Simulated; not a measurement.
# amorphous 59Ga2O3-41P2O5 (mol %): does DFT keep the structure that the potential made?

How the cell was made: 128 atoms (26 Fe, 18 P, 84 O) placed at random at 3.33 g/cm^3, melted at 5000 K for 10 ps at fixed volume with the Morse and Coulomb pair potential with partial charges (Pedone, Malavasi, Menziani, Cormack and Segre, J. Phys. Chem. B 110, 11780 (2006)). Quenched from 5000 K to 300 K at 100 K/ps and fixed volume, held 10 ps at zero pressure, then minimised at fixed cell. Then Fe was replaced by Ga and the cell scaled by 1.005 (the potential has no terms for the new elements, so the cell is a start for a DFT relaxation). It then ran for 0.12 ps of ab initio molecular dynamics with the program (revPBE, PAW, plane waves); the last two thirds are averaged (81 frames, mean temperature 420 K). Composition: Ga 20.3, P 14.1, O 65.6 atom %, 128 atoms, 4.100 g/cm³.

The question is how far the functional moves the structure, and what X-rays and neutrons would then show.

The step of 1 fs has to resolve the fastest vibration, that of the lightest atoms and stiffest bonds. The volume is fixed, since the run is too short for a cell to find its own. One k-point, Γ, is the usual economy for a cell of this size.

The totals are in Faber–Ziman form. Below 4 Å⁻¹ the partials are summed on the cell's own reciprocal vectors (from 0.55 Å⁻¹) and folded with a Gaussian of σ = 0.12 Å⁻¹; above it they are transforms of g(r) out to 7.8 Å, tapered over the last 40 %. The fold lowers sharp peaks, and with so few vectors their positions are good to about 0.1 Å⁻¹. X-rays take neutral-atom form factors, neutrons coherent lengths (Ga 7.288, P 5.13, O 5.8037 fm). G(r) = 4πrρ₀[g(r) − 1] carries the resolution of a Lorch-windowed transform up to 20 Å⁻¹. The patterns are simulated, not measured. The cell is small: beyond half the box only the part of each shell inside it is counted, and low-Q values rest on few vectors.

| pair | counted to (Å) | mean distance, DFT (Å) | neighbours, DFT |
| --- | --- | --- | --- |
| P–O | 1.98 | 1.56 | 4.00 |
| Ga–O | 2.68 | 2.03 | 5.40 |
| O–O | 3.72 | 2.95 | 11.53 |
| P–P | 3.42 | 2.99 | 0.44 |
| Ga–Ga | 4.12 | 3.41 | 5.04 |
| Ga–P | 3.84 | 3.29 | 3.49 |

Neighbours are of the second element around the first, counted to the first minimum of the DFT pair function.

```csv
Q (Å⁻¹),X-ray,neutron
1.0,0.00,0.16
1.3,-0.14,0.15
1.6,0.22,0.46
1.9,1.11,0.93
2.2,1.33,0.77
2.5,1.03,0.61
2.8,0.49,0.92
3.1,0.49,0.94
3.4,0.83,0.93
3.7,1.10,0.96
4.0,1.25,1.03
4.3,1.43,1.18
4.6,1.40,1.22
4.9,1.02,1.15
5.2,0.69,1.04
5.5,0.73,0.96
5.8,0.93,0.92
6.1,1.05,0.92
6.4,1.08,0.94
6.7,1.03,0.92
7.0,0.94,0.94
7.3,0.97,1.02
7.6,1.07,1.09
7.9,1.08,1.08
8.2,1.01,1.04
8.5,0.96,0.99
8.8,0.94,0.93
9.1,0.95,0.93
9.4,1.00,0.99
9.7,1.03,1.05
10.0,1.03,1.05
10.3,1.05,1.06
10.6,1.05,1.05
10.9,1.01,1.01
11.2,0.97,0.95
11.5,0.97,0.92
11.8,0.95,0.92
```

Maxima of G(r), r in Å (Å⁻²): X-ray: 1.95 (1.35), 3.31 (2.05), 4.27 (0.57), 5.98 (0.80), 6.78 (0.36); neutron: 1.55 (0.38), 1.95 (0.98), 2.60 (0.57), 3.27 (0.33), 4.20 (0.56), 6.08 (0.20).

Bonded neighbours (only these pairs count: cutoffs Ga–O 2.68 Å, P–O 1.98 Å): Ga: 4 6.9 %, 5 48 %, 6 42 %, 7 3.3 %; P: 4 100 %; O: 2 52 %, 3 42 %, 4 5.7 %. For Ga–O g doesn't fall to zero at the cutoff, so those shares hang on where it is put. Bridging oxygens per network former of four or fewer bonds: P: Q0 56 %, Q1 44 %. Oxygen by network formers bound (Si, B, P, Ge and Al count): none 19 %, one 76 %, two 4.8 %. O–P–O peak at 110°, O–Ga–O peak at 86° and Ga–O–Ga peak at 92°. These counts come from 15 frames.

**Reading.** The run was started at 300 K and warmed, since the classical structure sheds energy on the DFT surface. Anions around each cation, with the position of the first peak: Ga 5.4 (Ga–O 1.93 Å, to 2.68 Å) and P 4.0 (P–O 1.54 Å, to 1.98 Å). The weights that differ most between the probes (X-ray, neutron): O–O 0.15 and 0.40, Ga–Ga 0.21 and 0.06 and Ga–P 0.14 and 0.06. So short a run can't rebuild the bonding pattern of the start.

Cost of the run (dynamics of 120 steps, revPBE, Ga13P9O42, 128 atoms, k-mesh 1×1×1, cutoff 420 eV): 60 min of wall time on 4 threads of Arm Neoverse N1, shared host.

[Logs are printed without paths, hosts, clocks, repeated set-up lines and the standing remarks that a program may print on its own settings, such as how far it seeks lower states.]
